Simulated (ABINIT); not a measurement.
# Rhodium (Fm-3m): phonons and their coupling to the electrons, part 5 of 5

Wanted: the coupling constant λ of Rhodium (Fm-3m) at ambient pressure.

ABINIT 10.8.3; DFT PBEsol, scalar-relativistic, plane waves, PseudoDojo norm-conserving pseudopotentials.

So far, electron-phonon coupling constant: step 10 (coupling on the Fermi surface) 0.525. Also logarithmic mean frequency weighted by the coupling (K): step 10 247. The relaxed cell has a = 3.783 Å (conventional setting).

The database entry behind the starting cell differs from later determinations by our own check (an axis about 0.2 % short against later determinations), so it need not match the best structure at ambient conditions.

## 11. Electron-phonon sums

The same sum with Gaussians of 0.14 eV shows how far λ hangs on the way of summing.

File eph.abi:

```
# electron-phonon driver
optdriver 7
eph_task 1
getwfk_filepath "nscfo_WFK"
getddb_filepath "all_DDB"
getdvdb_filepath "all_DVDB"
ddb_ngqpt 4 4 4
eph_intmeth 1
eph_fsmear 0.005
eph_fsewin 0.15
symdynmat 0
dipdip 0
dipquad 0
quadquad 0
ph_ngqpt 12 12 12
ph_nqshift 1
ph_qshift 0.0 0.0 0.0
ph_intmeth 1
ph_smear 3.0 meV
ph_ndivsm 8
ph_nqpath 3
ph_qpath 
    0.0 0.0 0.0
    0.5 0.0 0.5
    0.625 0.25 0.625
prtphdos 0

# basis, mesh and filling
ecut 40.0
ngkpt 24 24 24
nshiftk 1
shiftk 0.0 0.0 0.0
istwfk *1
occopt 7
tsmear 0.01
nband 15
nstep 100
diemac 1000000.0
prtebands 0
prtgsr 0

# cell and atoms
acell 3*1.0 Angstrom
rprim 
    0.0 1.891626812 1.891626812
    1.891626812 0.0 1.891626812
    1.891626812 1.891626812 0.0
ntypat 1
znucl 45
natom 1
typat 1
xred 
    0.0 0.0 0.0
pp_dirpath "./pseudo"
pseudos "Rh.upf"
```

Command:

```sh
OMP_NUM_THREADS=1 mpirun -n 4 abinit eph.abi > eph.log
```

eph.abo, the main output file:

```text
[banners, grids, parts of the stress and lines that vanish by symmetry left out]
- input  file    -> eph.abi
- output file    -> eph.abo
- root for input  files -> ephi
- root for output files -> epho

 Symmetries : space group Fm -3 m (#225); Bravais cF (face-center cubic)
================================================================================
 Values of the parameters that define the memory need of the present run
     intxc =       0    ionmov =       0      iscf =       7    lmnmax =       6
     lnmax =       6     mgfft =      30  mpssoang =       3    mqgrid =    3001
     natom =       1  nloc_mem =       1    nspden =       1   nspinor =       1
    nsppol =       1      nsym =      48    n1xccc =    2501    ntypat =       1
    occopt =       7   xclevel =       2
-    mband =          15        mffmem =           1         mkmem =         104
       mpw =        1125          nfft =       27000          nkpt =         413
================================================================================
================================================================================

--------------------------------------------------------------------------------
------------- Echo of variables that govern the present computation ------------
--------------------------------------------------------------------------------
-
- outvars: echo of selected default values
-   iomode0 =  0 , fftalg0 =312 , wfoptalg0 =  0
-
- outvars: echo of global parameters not present in the input file
-  max_nthreads =    1
-
 -outvars: echo values of preprocessed input variables --------
            acell      1.8897261259E+00  1.8897261259E+00  1.8897261259E+00 Bohr
              amu      1.02905500E+02
        ddb_ngqpt        4    4    4
           dipdip           0
          dipquad           0
             ecut      4.00000000E+01 Hartree
       eph_fsewin      1.50000000E-01 Hartree
       eph_fsmear      5.00000000E-03 Hartree
      eph_intmeth           1
-          fftalg         312
           istwfk        1    0    0    0    0    0    0    0    0    0
                         0    0    1    0    0    0    0    0    0    0
                         0    0    0    0    0    0    0    0    0    0
                         0    0    0    0    0    0    0    0    0    0
                         0    0    0    0    0    0    0    0    0    0
                       outvar_i_n : Printing only first  50 k-points.
              ixc     -116133
              kpt      0.00000000E+00  0.00000000E+00  0.00000000E+00
                       4.16666667E-02  0.00000000E+00  0.00000000E+00
                       8.33333333E-02  0.00000000E+00  0.00000000E+00
                       1.25000000E-01  0.00000000E+00  0.00000000E+00
                       [...]
                       outvar_i_n : Printing only first  50 k-points.
         kptrlatt       24    0    0      0   24    0      0    0   24
          kptrlen      1.21327869E+02
P           mkmem         104
            natom           1
            nband          15
            ngfft          30      30      30
             nkpt         413
            nstep         100
             nsym          48
           ntypat           1
              occ      2.000000  2.000000  2.000000  2.000000  2.000000  2.000000
                       2.000000  2.000000  1.000000  0.000000  0.000000  0.000000
                       0.000000  0.000000  0.000000
                       2.000000  2.000000  2.000000  2.000000  2.000000  2.000000
                       [...]
                       prtocc : prtvol=0, do not print more k-points.
           occopt           7
        optdriver           7
       ph_intmeth        1
        ph_ndivsm           8
         ph_ngqpt       12   12   12
        ph_nqpath           3
         ph_smear      1.10247967E-04 Hartree
        prtebands           0
           prtgsr           0
         prtphdos           0
         quadquad           0
            rprim      0.0000000000E+00  1.8916268120E+00  1.8916268120E+00
                       1.8916268120E+00  0.0000000000E+00  1.8916268120E+00
                       1.8916268120E+00  1.8916268120E+00  0.0000000000E+00
          spgroup         225
        symdynmat        0
           symrel      1  0  0   0  1  0   0  0  1      -1  0  0   0 -1  0   0  0 -1
                       0 -1  1   0 -1  0   1 -1  0       0  1 -1   0  1  0  -1  1  0
                      -1  0  0  -1  0  1  -1  1  0       1  0  0   1  0 -1   1 -1  0
                       0  1 -1   1  0 -1   0  0 -1       0 -1  1  -1  0  1   0  0  1
                       [...]
            typat      1
              wtk        0.00007    0.00058    0.00058    0.00058    0.00058    0.00058
                         0.00058    0.00058    0.00058    0.00058    0.00058    0.00058
                         0.00029    0.00043    0.00174    0.00174    0.00174    0.00174
                         0.00174    0.00174    0.00174    0.00174    0.00174    0.00174
                       [...]
                       outvars : Printing only first  50 k-points.
            znucl       45.00000

================================================================================

 chkinp: Checking input parameters for consistency.

================================================================================
== DATASET  1 ==================================================================
-   mpi_nproc: 4, omp_nthreads: 1 (-1 if OMP is not activated)

--- !DatasetInfo
iteration_state: {dtset: 1, }
dimensions: {natom: 1, nkpt: 413, mband: 15, nsppol: 1, nspinor: 1, nspden: 1, mpw: 1125, }
cutoff_energies: {ecut:  40.0, pawecutdg:  -1.0, }
electrons: {nelect:   1.70000000E+01, charge:   0.00000000E+00, occopt:   7.00000000E+00, tsmear:   1.00000000E-02, }
meta: {optdriver: 7, eph_task: 1, }
...

 mkfilename: getwfk from: nscfo_WFK

 mkfilename: getddb from: all_DDB

 mkfilename: getdvdb from: all_DVDB

- Reading GS states from WFK file: nscfo_WFK
- Reading DDB from file: all_DDB
- Reading DVDB from file: all_DVDB

  ==== Info on the Cryst% object ====
 Real(R)+Recip(G) space primitive vectors, cartesian coordinates (Bohr,Bohr^-1):
 R(1)=  0.0000000  3.5746566  3.5746566  G(1)= -0.1398736  0.1398736  0.1398736
 R(2)=  3.5746566  0.0000000  3.5746566  G(2)=  0.1398736 -0.1398736  0.1398736
 R(3)=  3.5746566  3.5746566  0.0000000  G(3)=  0.1398736  0.1398736 -0.1398736
 Unit cell volume ucvol=  9.1355139E+01 bohr^3
 Angles (23,13,12)=  6.00000000E+01  6.00000000E+01  6.00000000E+01 degrees
 Time-reversal symmetry is present
 Reduced atomic positions [iatom, xred, symbol]:
    1)    0.0000000  0.0000000  0.0000000  Rh

 DDB file with 8 blocks has been read.
- Cannot find dielectric tensor and Born effective charges in DDB file: all_DDB
 Values initialized with zeros.
- Cannot find quadrupole tensor in DDB file: all_DDB
 Values initialized with zeros.
       Homogeneous q point set in the B.Z.
 Grid q points  :       64
  1)   0.00000000E+00  0.00000000E+00  0.00000000E+00
  2)   2.50000000E-01  0.00000000E+00  0.00000000E+00
  3)   5.00000000E-01  0.00000000E+00  0.00000000E+00
  4)  -2.50000000E-01  0.00000000E+00  0.00000000E+00
  5)   0.00000000E+00  2.50000000E-01  0.00000000E+00
  6)   2.50000000E-01  2.50000000E-01  0.00000000E+00
  7)   5.00000000E-01  2.50000000E-01  0.00000000E+00
  8)  -2.50000000E-01  2.50000000E-01  0.00000000E+00
  9)   0.00000000E+00  5.00000000E-01  0.00000000E+00
 10)   2.50000000E-01  5.00000000E-01  0.00000000E+00
 11)   5.00000000E-01  5.00000000E-01  0.00000000E+00
 12)  -2.50000000E-01  5.00000000E-01  0.00000000E+00
 13)   0.00000000E+00 -2.50000000E-01  0.00000000E+00
 14)   2.50000000E-01 -2.50000000E-01  0.00000000E+00
[...]
58)   2.50000000E-01  5.00000000E-01 -2.50000000E-01
 59)   5.00000000E-01  5.00000000E-01 -2.50000000E-01
 60)  -2.50000000E-01  5.00000000E-01 -2.50000000E-01
 61)   0.00000000E+00 -2.50000000E-01 -2.50000000E-01
 62)   2.50000000E-01 -2.50000000E-01 -2.50000000E-01
 63)   5.00000000E-01 -2.50000000E-01 -2.50000000E-01
 64)  -2.50000000E-01 -2.50000000E-01 -2.50000000E-01

 The interatomic forces have been obtained

--- Pseudopotential description ------------------------------------------------
- pspini: atom type   1  psp file is ./pseudo/Rh.upf

   3.65704329E+02                                ecore*ucvol(ha*bohr**3)
--------------------------------------------------------------------------------

 Linear tetrahedron method.
 Mesh step:  10.0 (meV) with npts: 11951
 From emin: -68.6 to emax:  50.9 (eV)
 Number of k-points in the IBZ: 413
 Fermi level:   1.65483461E+01 (eV)
 Total electron DOS at Fermi level in states/eV:   1.25376548E+00
 Total number of electrons at eF:   17.0

- Writing electron DOS to file: epho_EDOS

 ==== Fermi surface info ====
 FS integration done with gaussian method and broadening:  0.1 (meV)
 Total number of k-points in the full mesh: 13824
 For spin: 1
    Number of BZ k-points close to the Fermi surface: 13824 [100.0 %]
    Maximum number of bands crossing the Fermi level: 5
    min band: 6
    Max band: 10

 q-point =    0.000000E+00    0.000000E+00    0.000000E+00
 Mode number    Frequency (Ha)  Linewidth (Ha)  Lambda(q,n)
    1        0.000000E+00    0.000000E+00    0.000000E+00
    2        0.000000E+00    0.000000E+00    0.000000E+00
    3        0.000000E+00    0.000000E+00    0.000000E+00

 q-point =    2.500000E-01    0.000000E+00    0.000000E+00
 Mode number    Frequency (Ha)  Linewidth (Ha)  Lambda(q,n)
    1        4.662615E-04    4.150000E-06    1.781034E-01
    2        4.662615E-04    4.150006E-06    1.781036E-01
    3        9.287991E-04    7.609650E-06    8.230084E-02

 q-point =    5.000000E-01    0.000000E+00    0.000000E+00
 Mode number    Frequency (Ha)  Linewidth (Ha)  Lambda(q,n)
    1        6.534326E-04    5.803254E-06    1.268099E-01
    2        6.534326E-04    5.803252E-06    1.268099E-01
    3        1.136001E-03    8.575430E-06    6.199861E-02

 q-point =    2.500000E-01    2.500000E-01    0.000000E+00
 Mode number    Frequency (Ha)  Linewidth (Ha)  Lambda(q,n)
    1        6.360717E-04    5.453312E-06    1.257568E-01
    2        6.360717E-04    5.453312E-06    1.257568E-01
    3        9.701017E-04    4.832343E-06    4.790782E-02

 q-point =    5.000000E-01    2.500000E-01    0.000000E+00
 Mode number    Frequency (Ha)  Linewidth (Ha)  Lambda(q,n)
    1        7.661900E-04    8.106396E-06    1.288362E-01
    2        8.395680E-04    1.645380E-05    2.177899E-01
[...]
q-point =   -2.500000E-01    2.500000E-01    0.000000E+00
 Mode number    Frequency (Ha)  Linewidth (Ha)  Lambda(q,n)
[...]
3        1.051467E-03    1.116792E-05    9.424620E-02

 q-point =    5.000000E-01    5.000000E-01    0.000000E+00
 Mode number    Frequency (Ha)  Linewidth (Ha)  Lambda(q,n)
    1        8.675390E-04    1.485951E-05    1.842086E-01
    2        8.675390E-04    1.485951E-05    1.842086E-01
    3        1.094992E-03    2.274014E-05    1.769515E-01

 q-point =   -2.500000E-01    5.000000E-01    2.500000E-01
 Mode number    Frequency (Ha)  Linewidth (Ha)  Lambda(q,n)
    1        8.706382E-04    1.396109E-05    1.718411E-01
    2        9.538652E-04    1.324682E-05    1.358379E-01
    3        9.538652E-04    1.324682E-05    1.358379E-01

 lambda=   0.4327

== END DATASET(S) ==============================================================
================================================================================

 -outvars: echo values of variables after computation
            acell      1.8897261259E+00  1.8897261259E+00  1.8897261259E+00 Bohr
           etotal      0.0000000000E+00
            fcart      0.0000000000E+00  0.0000000000E+00  0.0000000000E+00
           strten      0.0000000000E+00  0.0000000000E+00  0.0000000000E+00
================================================================================
```

It took 4.4 min on 4 MPI ranks of Arm Neoverse V1, shared host.

This step gave:

- electron-phonon coupling constant: 0.4327
- logarithmic mean frequency weighted by the coupling: 247.8 K

Couplings of single modes at the solved wavevectors; frequencies and widths converted from Hartree. Mode couplings:

| q (fractions) | mode | frequency (cm⁻¹) | lambda | linewidth (GHz) |
| --- | --- | --- | --- | --- |
| 0.25 0 0 | 1 | 102.3 | 0.1781 | 27.31 |
| 0.25 0 0 | 2 | 102.3 | 0.1781 | 27.31 |
| 0.25 0 0 | 3 | 203.8 | 0.0823 | 50.07 |
| 0.5 0 0 | 1 | 143.4 | 0.1268 | 38.18 |
| 0.5 0 0 | 2 | 143.4 | 0.1268 | 38.18 |
| 0.5 0 0 | 3 | 249.3 | 0.062 | 56.42 |
| 0.25 0.25 0 | 1 | 139.6 | 0.1258 | 35.88 |
| 0.25 0.25 0 | 2 | 139.6 | 0.1258 | 35.88 |
| 0.25 0.25 0 | 3 | 212.9 | 0.0479 | 31.8 |
| 0.5 0.25 0 | 1 | 168.2 | 0.1288 | 53.34 |
| 0.5 0.25 0 | 2 | 184.3 | 0.2178 | 108.3 |
| 0.5 0.25 0 | 3 | 232.8 | 0.1018 | 80.73 |
| -0.25 0.25 0 | 1 | 144.8 | 0.187 | 57.37 |
| -0.25 0.25 0 | 2 | 175.7 | 0.2242 | 101.4 |
| -0.25 0.25 0 | 3 | 230.8 | 0.0942 | 73.48 |
| 0.5 0.5 0 | 1 | 190.4 | 0.1842 | 97.77 |
| 0.5 0.5 0 | 2 | 190.4 | 0.1842 | 97.77 |
| 0.5 0.5 0 | 3 | 240.3 | 0.177 | 149.6 |
| -0.25 0.5 0.25 | 1 | 191.1 | 0.1718 | 91.86 |
| -0.25 0.5 0.25 | 2 | 209.3 | 0.1358 | 87.16 |
| -0.25 0.5 0.25 | 3 | 209.3 | 0.1358 | 87.16 |

ω_log is not in the output file: it is worked out here from the mode couplings with the weights of the stars. The run also writes an interpolated α²F; it is smeared by 3 meV, which distorts soft spectra, and is not used here.

λ sums to 0.43 on the q mesh, where the acoustic modes at Γ count as zero, against 0.52 by tetrahedra; the strongest single coupling, 0.22, is that of mode 2 at q = (-0.25 0.25 0).

## 12. Coupling on the Fermi surface

The same sum with Gaussians of 0.27 eV shows how far λ hangs on the way of summing.

Edit eph.abi of step 11 so:

```diff
@@ -8,3 +8,3 @@
 eph_intmeth 1
-eph_fsmear 0.005
+eph_fsmear 0.01
 eph_fsewin 0.15
```

eph.abo, the main output file:

```text
[banners, grids, parts of the stress and lines that vanish by symmetry left out]
- input  file    -> eph.abi
- output file    -> eph.abo
- root for input  files -> ephi
[...]
Symmetries : space group Fm -3 m (#225); Bravais cF (face-center cubic)
[...]
mpw =        1125          nfft =       27000          nkpt =         413
[...]
== DATASET  1 ==================================================================
[...]
cutoff_energies: {ecut:  40.0, pawecutdg:  -1.0, }
[...]
Total number of k-points in the full mesh: 13824
[...]
lambda=   0.4436
[...]
fcart      0.0000000000E+00  0.0000000000E+00  0.0000000000E+00
           strten      0.0000000000E+00  0.0000000000E+00  0.0000000000E+00
================================================================================

[key lines of the parts left out:]
Fermi level:   1.65483461E+01 (eV)
```

It took 4.4 min on 4 MPI ranks.

Numbers from this step:

```
electron-phonon coupling constant                   : 0.4436
logarithmic mean frequency weighted by the coupling : 249.2 K
```

Couplings of single modes at the solved wavevectors; frequencies and widths converted from Hartree. Mode couplings:

| q (fractions) | mode | frequency (cm⁻¹) | lambda | linewidth (GHz) |
| --- | --- | --- | --- | --- |
| 0.25 0 0 | 1 | 102.3 | 0.1714 | 26.28 |
| 0.25 0 0 | 2 | 102.3 | 0.1714 | 26.28 |
| 0.25 0 0 | 3 | 203.8 | 0.0793 | 48.27 |
| 0.5 0 0 | 1 | 143.4 | 0.1519 | 45.75 |
| 0.5 0 0 | 2 | 143.4 | 0.1519 | 45.75 |
| 0.5 0 0 | 3 | 249.3 | 0.0822 | 74.84 |
| 0.25 0.25 0 | 1 | 139.6 | 0.1265 | 36.1 |
| 0.25 0.25 0 | 2 | 139.6 | 0.1265 | 36.1 |
| 0.25 0.25 0 | 3 | 212.9 | 0.055 | 36.47 |
| 0.5 0.25 0 | 1 | 168.2 | 0.1449 | 59.97 |
| 0.5 0.25 0 | 2 | 184.3 | 0.2137 | 106.2 |
| 0.5 0.25 0 | 3 | 232.8 | 0.1114 | 88.36 |
| -0.25 0.25 0 | 1 | 144.8 | 0.1826 | 56.02 |
| -0.25 0.25 0 | 2 | 175.7 | 0.1911 | 86.39 |
| -0.25 0.25 0 | 3 | 230.8 | 0.0914 | 71.24 |
| 0.5 0.5 0 | 1 | 190.4 | 0.1806 | 95.87 |
| 0.5 0.5 0 | 2 | 190.4 | 0.1806 | 95.87 |
| 0.5 0.5 0 | 3 | 240.3 | 0.1449 | 122.5 |
| -0.25 0.5 0.25 | 1 | 191.1 | 0.2059 | 110.1 |
| -0.25 0.5 0.25 | 2 | 209.3 | 0.1673 | 107.4 |
| -0.25 0.5 0.25 | 3 | 209.3 | 0.1673 | 107.4 |

ω_log is not in the output file: it is worked out here from the mode couplings with the weights of the stars. The run also writes an interpolated α²F; it is smeared by 3 meV, which distorts soft spectra, and is not used here.

λ sums to 0.44 on the q mesh, where the acoustic modes at Γ count as zero, against 0.52 by tetrahedra; the strongest single coupling, 0.21, is that of mode 2 at q = (0.5 0.25 0).

## 13. The ways of summing compared

On a dense enough mesh, tetrahedra and narrow Gaussians give the same coupling.

λ by way of summing:

| Fermi-surface sums | lambda (q mesh) | ω_log (K) | CPU time (s) |
| --- | --- | --- | --- |
| tetrahedra | 0.5246 | 246.6 | 631.7 |
| Gaussian 0.005 Ha | 0.4327 | 247.8 | 1065 |
| Gaussian 0.01 Ha | 0.4436 | 249.2 | 1066 |

An estimate of Tc was made after this but is left out: it hangs exponentially on λ, which these sums or this cell don't settle.

On the q mesh λ spans 0.43 to 0.52, the two Gaussian sums agreeing with each other and not with the tetrahedra, so it is not settled.

## 14. Results

| Item | Value |
| --- | --- |
| space group after relaxation | Fm-3m |
| volume per atom | 13.5 Å³ |
| q mesh | 4×4×4 |
| lowest mode on the q mesh (acoustic ones at the zone centre apart) | 102.3 cm⁻¹ |
| zero-point energy per atom | 33.6 meV |
| heat capacity at 300 K | 23.4 J/(mol atoms K) |
| vibrational entropy at 300 K | 30.1 J/(mol atoms K) |
| electron-phonon coupling constant | 0.525 |
| logarithmic mean frequency weighted by the coupling | 246.6 K |
| density of states at the Fermi level | 1.25 states/eV/cell |
| imaginary modes on the q mesh | none |

**Reading.** These meshes don't fix the electron-phonon coupling of Rhodium (Fm-3m): λ on the q mesh runs from 0.43 to 0.52 with the way of summing. Rhodium (Fm-3m) is dynamically stable on the 4×4×4 mesh; its spectrum reaches 249 cm⁻¹. The base run prints -1.2 GPa, mostly the error of a finite basis; the relaxation, with a smoothed and higher cutoff, had brought the cell to rest. These are harmonic frequencies at zero temperature: anharmonic shifts and linewidths and thermal expansion are left out. In a metal the frequencies hang on the k mesh and the smearing, most of all near Kohn anomalies.

[Host names and launcher messages were left out of these logs when they were recorded.]

[Logs are printed without paths, hosts, clocks, repeated set-up lines and the standing remarks that a program may print on its own settings, such as how far it seeks lower states.]

[Hosts, paths, dates, database ids (printed as entryN), source tags and the programs' standing remarks are cut or masked in the printed files.]
